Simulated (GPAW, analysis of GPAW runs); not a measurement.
# Charge-transition level of interstitial Mn in Si (PBE) (GPAW)

Aim: the charge-transition level of interstitial Mn in Si, to be set beside the measurement. Set-up: PBE, plane waves 500 eV, 32-site cell, PBE lattice, k: the zone centre alone then 2x2x2 shifted, no spin, dielectric constants 11.7 and 11.7 (handbook). The model is a cell of 32 host atoms with 1 Mn put in. The level is the Fermi energy at which two charge states have equal formation energy, after a correction for the images of the charge.

What was measured. (+1/0) level below the conduction-band bottom: 0.42 eV, by DLTS (quoted in “Electronic structure of transition-atom impurities in semiconductors: Substitutional 3d impurities in silicon”, 1983, A. Zunger and U. Lindefelt, quoting earlier work (1981)). The runs below try to reproduce this.

Method: GPAW plane-wave PAW DFT, PBE; relaxation of all atoms of a defect supercell, in GPAW 26.7.0.

**1. Set-up**

The cell holds 33 atoms: 32 Si and 1 Mn. Cell: a = 9.483 Å, b = 9.483 Å, c = 9.483 Å, α = 109.5°, β = 109.5°, γ = 109.5°. It derives from Si (space group Fd-3m). Nearest the centre at fractional (0.250, 0.250, 0.250): Mn33 at 0.02 Å, Si5 at 2.36 Å, Si6 at 2.36 Å, Si2 at 2.37 Å, Si11 at 2.38 Å, Si17 at 2.73 Å, Si27 at 2.74 Å, Si18 at 2.75 Å. The cell carries charge +1.

The host's primitive cell comes from a first run (GPAW plane-wave PAW DFT, PBE; relaxation of cell and atoms of a defect-free cell): vectors of 3.871, 3.871 and 3.871 Å. That is 20.51 Å³ an atom, 2.4 % over the diffraction cell's volume. The supercell is built on it.

**2. Relaxation, charge +1**

Every later number rests on the structure around the defect, so the atoms are relaxed at the host's lattice first.

run.py

```python
import numpy as np
from ase.io import read, write
from ase.parallel import parprint, world
from gpaw import GPAW, PW
from ase.optimize import BFGS

atoms = read('POSCAR')
calc = GPAW(mode=PW(500),
            xc='PBE',
            kpts={'size': (1, 1, 1), 'gamma': True},
            charge=1,
            occupations={'name': 'fermi-dirac', 'width': 0.01},
            nbands=81,
            convergence={'density': 1e-05, 'forces': 0.001},
            maxiter=150,
            symmetry='off',
            txt='gpaw.txt')
atoms.calc = calc
opt = BFGS(atoms, trajectory='relax.traj', logfile='-')
done = opt.run(fmax=0.02, steps=80)
parprint('Converged:', done)
energy = atoms.get_potential_energy()
forces = atoms.get_forces()
parprint(f'Energy: {energy:.6f} eV, largest force {np.linalg.norm(forces, axis=1).max():.4f} eV/A')
calc.write('gs.gpw')
write('final.xyz', atoms)
for s in range(calc.get_number_of_spins()):
    parprint('Levels (eV), spin', s, calc.get_eigenvalues(kpt=0, spin=s)[-16:].round(3))
```

POSCAR

```
Si Mn
 1.0000000000000000
    -5.4748449704608877    5.4748449704608877    5.4748449704608859
     5.4748449704608868   -5.4748449704608877    5.4748449704608859
     5.4748449704608841    5.4748449704608877   -5.4748449704608859
 Si  Mn 
  32   1
Direct
  0.0021625546276954  0.0001201005776413  0.5014745666364566
  0.0013834590738649  0.2518073667440345  0.2525009633643044
  0.0020915658832862  0.5013568036484097 -0.0000529971513093
 -0.0018645044198135  0.7479804905238661  0.7497445316388514
  0.2510242010174853  0.0007472006892606  0.2486669665835624
  0.2475949564127683  0.2492690658974412 -0.0004172594171793
  0.2507299431757734  0.5000815579040669  0.7522759186041432
  0.2492608660216680  0.7512878633797787  0.4989014057746973
  0.5016160513629216  0.0003079716476481  0.0022177169791042
  0.5008018090782489  0.2525178552210979  0.7509163538572526
  0.4997718481144185  0.5009991928807750  0.5020768900051431
  0.5004866936000296  0.7484059454197101  0.2507664273744379
  0.7497510212415863 -0.0011664329728551  0.7513834492714357
  0.7502979458137730  0.2513306014005988  0.4987685824533621
  0.7485091507188866  0.5005047922916660  0.2509271745924862
  0.7488626599120182  0.7498230242110868 -0.0022954069431272
  0.0004889109307581  0.0024339416347934  0.2508076836790315
 -0.0006500113832170  0.2494208604619248 -0.0024368392936301
 -0.0015070277794005  0.5008906326255745  0.7490655896299701
  0.0005232811921634  0.7483758615006547  0.5006841079306263
  0.2484667241147619 -0.0025360722995462 -0.0016694965868315
  0.2518813102295753  0.2513543104096500  0.7496869006590595
  0.2498098780417449  0.5021024859587875  0.5002747150460051
  0.2482900283565086  0.7497241214395955  0.2478545164626342
  0.5020868908369417  0.0018337574560065  0.7503120417102387
  0.5004698061457619  0.2494403038579328  0.5019039270397768
  0.4992179551264074  0.4984877268348268  0.2475255297608716
  0.4980727574549496  0.7491781011596116 -0.0023143359823340
  0.7497961492581647  0.0001924932789593  0.4979120943488148
  0.7494094193721040  0.2515780544178966  0.2492821135431960
  0.7491797765577063  0.4979905373358757 -0.0022570355180601
  0.7509393112968171  0.7518224728119139  0.7524150309534838
  0.2523853435248302  0.2520508270089533  0.2515003230541205
```

The run is started by

```console
$ OMP_NUM_THREADS=1 mpirun -n 4 gpaw python run.py > stdout
```

What it wrote:

```text
__  _  _
 | _ |_)|_||  |
 |__||  | ||/\| - 26.7.0

Input parameters:
  mode=PW(ecut=500.0),
  charge=1,
  convergence={'density': 1e-05, 'forces': 0.001},
  kpts=MonkhorstPack(size=(1, 1, 1), gamma=True),
  maxiter=150,
  nbands=81,
  occupations=Occupations(name='fermi-dirac', width=0.01),
  symmetry=Symmetry(point_group=False, time_reversal=False),
  xc=XC(name='PBE')

Diagonalizing LCAO Hamiltonian
Converting LCAO to pw mode

             Si Si
                 Si
               Si Si        Si
                   Si Si
                Si  Si
          Si         Si SSi
                Si        Si Si
             Si     Mn Si  Si
                 Si  Si        Si
                  Si  Si    Si  Si  Si
                    Si           Si
                        Si

Atoms  # Å, Bohr magnetons
|    | symbol |         x |         y |         z |    initial magnetic moments |
|----|--------|-----------|-----------|-----------|-----------------------------|
|  0 |     Si |  2.734313 |  2.756678 | -2.732998 | ( 0.0000,  0.0000,  0.0000) |
|  1 |     Si |  2.753436 |  0.011372 |  0.003777 | ( 0.0000,  0.0000,  0.0000) |
|  2 |     Si |  2.733110 | -2.733690 |  2.756592 | ( 0.0000,  0.0000,  0.0000) |
|  3 |     Si |  8.210020 | -0.000550 | -0.019866 | ( 0.0000,  0.0000,  0.0000) |
|  4 |     Si | -0.008815 |  2.731641 |  0.016996 | ( 0.0000,  0.0000,  0.0000) |
|  5 |     Si |  0.006881 | -0.011450 |  2.722538 | ( 0.0000,  0.0000,  0.0000) |
|  6 |     Si |  5.483755 |  2.753433 | -0.008017 | ( 0.0000,  0.0000,  0.0000) |
|  7 |     Si |  5.479928 | -0.017112 |  2.746441 | ( 0.0000,  0.0000,  0.0000) |
|  8 |     Si | -2.732442 |  2.756726 |  2.735815 | ( 0.0000,  0.0000,  0.0000) |
|  9 |     Si |  2.751834 |  5.470467 |  0.013158 | ( 0.0000,  0.0000,  0.0000) |
| 10 |     Si |  2.755513 |  2.742074 |  2.730273 | ( 0.0000,  0.0000,  0.0000) |
| 11 |     Si |  2.730227 |  0.015588 |  5.464586 | ( 0.0000,  0.0000,  0.0000) |
| 12 |     Si |  0.002551 |  8.224865 | -0.015323 | ( 0.0000,  0.0000,  0.0000) |
| 13 |     Si | -0.001088 |  5.462450 |  2.753080 | ( 0.0000,  0.0000,  0.0000) |
| 14 |     Si |  0.016002 |  2.731573 |  5.464370 | ( 0.0000,  0.0000,  0.0000) |
| 15 |     Si | -0.007309 | -0.017825 |  8.217639 | ( 0.0000,  0.0000,  0.0000) |
[...]
| 32 |     Mn |  1.375094 |  1.378757 |  1.384785 | ( 0.0000,  0.0000,  0.0000) |

Unit cell  # Å
| periodic |         x |         y |         z |  lengths |     angles |
|----------|-----------|-----------|-----------|----------|------------|
|      yes | -5.474845 |  5.474845 |  5.474845 | 9.482710 | 109.471221 |
|      yes |  5.474845 | -5.474845 |  5.474845 | 9.482710 | 109.471221 |
|      yes |  5.474845 |  5.474845 | -5.474845 | 9.482710 | 109.471221 |

Number of symmetries: 1
Symmetry operations  # r_c * U_cc + t_c -> r_c
|   | kind |            matrix            |
|---|------|------------------------------|
| 0 |  E   |  1, 0, 0,  0, 1, 0,  0, 0, 1 |

BZ-sampling:
  Number of BZ points: 1
  Number of IBZ points: 1

  Monkhorst-Pack size: [1, 1, 1]
  Monkhorst-Pack shift: [0, 0, 0]

K-points  # in reciprocal-cell coordinates
|   |                                coordinates |     weight |
|---|--------------------------------------------|------------|
| 0 | (  0.00000000,   0.00000000,   0.00000000) | 1.00000000 |

Plane wave coefficients: 8364
Cutoff: 500.0 eV

Spin-components: 1 (collinear spins)
Bands:           81
Projectors:      166
Spin-degeneracy: 2
Datatype:        float64

Density:
  Valence electrons: 143.0
  Components: 1
  Grid points: [49 49 49]
  Charge: 1.0  # |e|

Potential:
  Grid points: [49 49 49]

species:
  Si:
    name:    Silicon
    Z:       14.0
    valence: 4
    core:    10
    charge:  0.0  # [|e|]
    compensation charges:
      type: gauss
      rc: 0.33  # [Å]
      lmax: 2
    cutoffs:
      filter: 1.86  # [Å]
      core: 2.06  # [Å]
    projectors
    | kind |    occ | energy [eV] | rcut [Å] |
    |------|--------|-------------|----------|
    |   3s |  2.000 |     -10.812 |    1.058 |
    |   3p |  2.000 |      -4.081 |    1.058 |
    |    s |        |      16.399 |    1.058 |
    |    p |        |      23.130 |    1.058 |
    |    d |        |       0.000 |    1.058 |

    Using partial waves for Si as LCAO basis

  Mn:
    name:    Manganese
    Z:       25.0
    valence: 15
    core:    10
    charge:  0.0  # [|e|]
    compensation charges:
      type: gauss
      rc: 0.38  # [Å]
      lmax: 2
    cutoffs:
      filter: 2.14  # [Å]
      core: 0.86  # [Å]
    projectors
    | kind |    occ | energy [eV] | rcut [Å] |
    |------|--------|-------------|----------|
    |   3s |  2.000 |     -85.859 |    1.275 |
    |   4s |  2.000 |      -5.106 |    1.275 |
    |   3p |  6.000 |     -54.597 |    1.281 |
    |   4p |  0.000 |      -1.371 |    1.281 |
    |   3d |  5.000 |      -6.771 |    1.138 |
    |    d |        |      20.441 |    1.138 |

    Using partial waves for Mn as LCAO basis

Reference energy: -283877.104080  # eV

eigensolver:
  PPCG
  Converge bands: occupied
  niter=2

density mixing:
  MSR1-Mixer
  Pratt-step length: 0.05
  Maximum mixing coefficient: 0.75
  Old densities: 10
  SVD Regularization: 0.005
  Good broyden scale: 1.0
  Trust region scale: 1.0
  Backstep threshold: 4.0
  History deletion threshold: 6.0
  Fourier metric: weight=20.0, sigma=0.015

occupation numbers:
  Fermi-Dirac:
    width: 0.0100  # eV

poisson solver:
  ecut: 4000.0  # eV
  uniform background charge: 1.0  # electrons

xc functional:
  name: PBE with 2 nearest neighbor stencil

Initialization done in: 1.881 s

convergence criteria:
- Maximum integral of absolute [dens]ity change: 1e-05 electrons / valence electron
- Maximum change in the atomic [forces] across last 2 cycles: 0.001 eV/Ang OR
Maximum error relative to the maximum force is below inf
- Maximum [total energy] change in last 3 cyles: 0.0005 eV / valence electron
- Maximum integral of absolute [eigenst]ate change: 4e-08 eV^2 / valence electron
maximum number of iterations: 150

SCF iterations
|iter     | |      energy | eigst |  dens |force |
|---------|-|-------------|-------|-------|------|
|iter:   1| | -187.179968 | +0.26 |       |      |
|iter:   2| | -184.374695 | -0.51 | -0.79 |      |
|iter:   3| | -183.657097 | -1.56 | -0.85 |      |
|iter:   4| | -203.549447 | -0.08 | -0.87 |      |
|iter:   5| | -188.725619 | -0.84 | -1.15 |      |
|iter:   6| | -187.918015 | -0.72 | -1.24 |      |
|iter:   7| | -182.049210 | -0.51 | -1.22 |      |
|iter:   8| | -182.151429 | -1.32 | -1.68 |      |
[...]
No difference between direct/indirect transitions

Forces  # eV/Ang
|        x |        y |        z |
|----------|----------|----------|
[...]
Si Si
                 Si
               Si Si        Si
                   Si Si
          Si    Si  Si  Si
                    SSi  Si
               Si         Si Si
             Si     Mn Si  Si
                 Si  Si        Si
                  Si  Si    Si  Si  Si
                    Si           Si
                        Si

Atoms  # Å, Bohr magnetons
|    | symbol |         x |         y |         z |    initial magnetic moments |
|----|--------|-----------|-----------|-----------|-----------------------------|
[...]
| 32 |     Mn |  1.372281 |  1.372633 |  1.368429 | ( 0.0000,  0.0000,  0.0000) |

Unit cell  # Å
| periodic |         x |         y |         z |  lengths |     angles |
|----------|-----------|-----------|-----------|----------|------------|
|      yes | -5.474845 |  5.474845 |  5.474845 | 9.482710 | 109.471221 |
|      yes |  5.474845 | -5.474845 |  5.474845 | 9.482710 | 109.471221 |
|      yes |  5.474845 |  5.474845 | -5.474845 | 9.482710 | 109.471221 |

Initialization done in: 0.673 s

convergence criteria:
- Maximum integral of absolute [dens]ity change: 1e-05 electrons / valence electron
- Maximum change in the atomic [forces] across last 2 cycles: 0.001 eV/Ang OR
Maximum error relative to the maximum force is below inf
- Maximum [total energy] change in last 3 cyles: 0.0005 eV / valence electron
- Maximum integral of absolute [eigenst]ate change: 4e-08 eV^2 / valence electron
maximum number of iterations: 150

SCF iterations
|iter     | |      energy | eigst |  dens |force |
|---------|-|-------------|-------|-------|------|
|iter:   1| | -182.323424c| -5.06 |       |      |
|iter:   2| | -182.323418c| -6.35 | -3.71 |      |
|iter:   3| | -182.323404c| -6.03 | -3.76 |      |
|iter:   4| | -182.323400c| -6.48 | -3.94 |      |
|iter:   5| | -182.323399c| -7.13 | -4.12 |      |
|iter:   6| | -182.323399c| -7.45c| -4.27 |      |
|iter:   7| | -182.323399c| -7.52c| -4.68 |      |
|iter:   8| | -182.323399c| -7.97c| -5.10c|-1.98 |
|iter:   9| | -182.323399c| -8.25c| -5.46c|-3.60c|

Converged in 9 steps
SCF loop duration: 9.317 s (1.035 s/step)
Energy contributions relative to reference atoms: (reference = -283877.104080)

Energy contributions:
  Kinetic:         176.345222
  Coulomb:        -161.018230
  Zero:             -0.147900
  External:          0.000000
  Xc:             -197.502482
  Entropy:          -0.000020
  Spinorbit:         0.000000
  ----------------------------
  Free energy:    -182.323409
  Extrapolated:   -182.323399

dipole moment: (-68.436930, 26.087885, -20.728351)  # |e|*Ang

Fermi level: 5.535
Eigenvalues  # (at kpt = [0.000, 0.000, 0.000])
| band index |      eig [eV] | occ [0-2] |
|------------|---------------|-----------|
[...]
|        ... |               |           |
[...]
|        ... |               |           |
[...]
Gap: 0.218 eV
Transition (v -> c):
  (s=0, k=0, n=70, [0.00, 0.00, 0.00]) -> (s=0, k=0, n=71, [0.00, 0.00, 0.00])
No difference between direct/indirect transitions

Forces  # eV/Ang
|        x |        y |        z |
|----------|----------|----------|
[...]
Si Si
                 Si
               Si Si        Si
                   Si Si
          Si    Si  Si  Si
                    SSi  Si
               Si         Si Si
             Si     Mn Si  Si
                 Si  Si        Si
                  Si  Si    Si  Si  Si
                    Si           Si
                        Si

Atoms  # Å, Bohr magnetons
|    | symbol |         x |         y |         z |    initial magnetic moments |
|----|--------|-----------|-----------|-----------|-----------------------------|
[...]
| 24 |     Si |  1.371570 |  6.838182 | -1.366747 | ( 0.0000,  0.0000,  0.0000) |
| 25 |     Si |  1.361895 |  4.088680 |  1.366074 | ( 0.0000,  0.0000,  0.0000) |
| 26 |     Si |  1.377019 |  1.366394 |  4.090121 | ( 0.0000,  0.0000,  0.0000) |
| 27 |     Si |  1.366159 | -1.367588 |  6.844328 | ( 0.0000,  0.0000,  0.0000) |
| 28 |     Si | -1.367086 |  6.841475 |  1.372221 | ( 0.0000,  0.0000,  0.0000) |
| 29 |     Si | -1.368598 |  4.097181 |  4.110816 | ( 0.0000,  0.0000,  0.0000) |
| 30 |     Si | -1.364709 |  1.366904 |  6.848952 | ( 0.0000,  0.0000,  0.0000) |
| 31 |     Si |  4.107476 |  4.107330 |  4.110947 | ( 0.0000,  0.0000,  0.0000) |
| 32 |     Mn |  1.372087 |  1.372729 |  1.368338 | ( 0.0000,  0.0000,  0.0000) |

Unit cell  # Å
| periodic |         x |         y |         z |  lengths |     angles |
|----------|-----------|-----------|-----------|----------|------------|
|      yes | -5.474845 |  5.474845 |  5.474845 | 9.482710 | 109.471221 |
|      yes |  5.474845 | -5.474845 |  5.474845 | 9.482710 | 109.471221 |
|      yes |  5.474845 |  5.474845 | -5.474845 | 9.482710 | 109.471221 |

Initialization done in: 0.676 s

convergence criteria:
- Maximum integral of absolute [dens]ity change: 1e-05 electrons / valence electron
- Maximum change in the atomic [forces] across last 2 cycles: 0.001 eV/Ang OR
Maximum error relative to the maximum force is below inf
- Maximum [total energy] change in last 3 cyles: 0.0005 eV / valence electron
- Maximum integral of absolute [eigenst]ate change: 4e-08 eV^2 / valence electron
maximum number of iterations: 150

SCF iterations
|iter     | |      energy | eigst |  dens |force |
|---------|-|-------------|-------|-------|------|
|iter:   1| | -182.323527c| -5.04 |       |      |
|iter:   2| | -182.323518c| -6.34 | -3.66 |      |
|iter:   3| | -182.323505c| -6.38 | -3.72 |      |
|iter:   4| | -182.323500c| -6.37 | -3.85 |      |
|iter:   5| | -182.323499c| -7.40c| -4.01 |      |
|iter:   6| | -182.323498c| -7.39 | -4.08 |      |
|iter:   7| | -182.323498c| -7.92c| -4.27 |      |
|iter:   8| | -182.323498c| -7.92c| -4.52 |      |
|iter:   9| | -182.323498c| -8.01c| -4.97 |      |
|iter:  10| | -182.323498c| -8.39c| -5.44c|-1.99 |
|iter:  11| | -182.323498c| -8.92c| -5.88c|-3.84c|

Converged in 11 steps
SCF loop duration: 10.937 s (0.994 s/step)
Energy contributions relative to reference atoms: (reference = -283877.104080)

Energy contributions:
  Kinetic:         176.323083
  Coulomb:        -161.001881
  Zero:             -0.147885
  External:          0.000000
  Xc:             -197.496805
  Entropy:          -0.000019
  Spinorbit:         0.000000
  ----------------------------
  Free energy:    -182.323508
  Extrapolated:   -182.323498

dipole moment: (-68.460488, 26.060011, -20.701350)  # |e|*Ang

Fermi level: 5.535
Eigenvalues  # (at kpt = [0.000, 0.000, 0.000])
| band index |      eig [eV] | occ [0-2] |
|------------|---------------|-----------|
[...]
|        ... |               |           |
[...]
|         72 |         5.644 |     0.000 |
|         73 |         5.904 |     0.000 |
|         74 |         6.202 |     0.000 |
|         75 |         6.202 |     0.000 |
|         76 |         6.365 |     0.000 |
|         77 |         6.369 |     0.000 |
|         78 |         6.371 |     0.000 |
|        ... |               |           |
|         80 |         7.525 |     0.000 |

Gap: 0.218 eV
Transition (v -> c):
  (s=0, k=0, n=70, [0.00, 0.00, 0.00]) -> (s=0, k=0, n=71, [0.00, 0.00, 0.00])
No difference between direct/indirect transitions

Forces  # eV/Ang
|        x |        y |        z |
|----------|----------|----------|
[...]
| -0.00938 |  0.00466 | -0.00439 |  # Si  25
|  0.01311 |  0.00332 |  0.00591 |  # Si  26
| -0.00277 | -0.00286 |  0.00789 |  # Si  27
|  0.00092 |  0.00368 |  0.00374 |  # Si  28
|  0.00111 |  0.00401 |  0.01129 |  # Si  29
| -0.00685 |  0.00486 | -0.00086 |  # Si  30
| -0.00934 | -0.00387 | -0.01440 |  # Si  31
|  0.00501 |  0.00157 | -0.00431 |  # Mn  32

# Writing to gs.gpw (mode='')
```

Run time: 3 min. Hardware: 4 MPI ranks of Arm Neoverse V1, shared host; peak memory 1.1 GiB.

The run converged, but on settings that a careful run would not use, so its numbers are not the defect's.

[end of part 1 of 2]

[Logs are printed without paths, hosts, clocks, repeated set-up lines and the standing remarks that a program may print on its own settings, such as how far it seeks lower states.]

[Hosts, paths, dates, database ids (printed as entryN), source tags and the programs' standing remarks are cut or masked in the printed files.]

[For some hosts the program warned that the k-mesh of the response run may be too coarse for force constants and the static dielectric constant; such warnings are not shown here.]
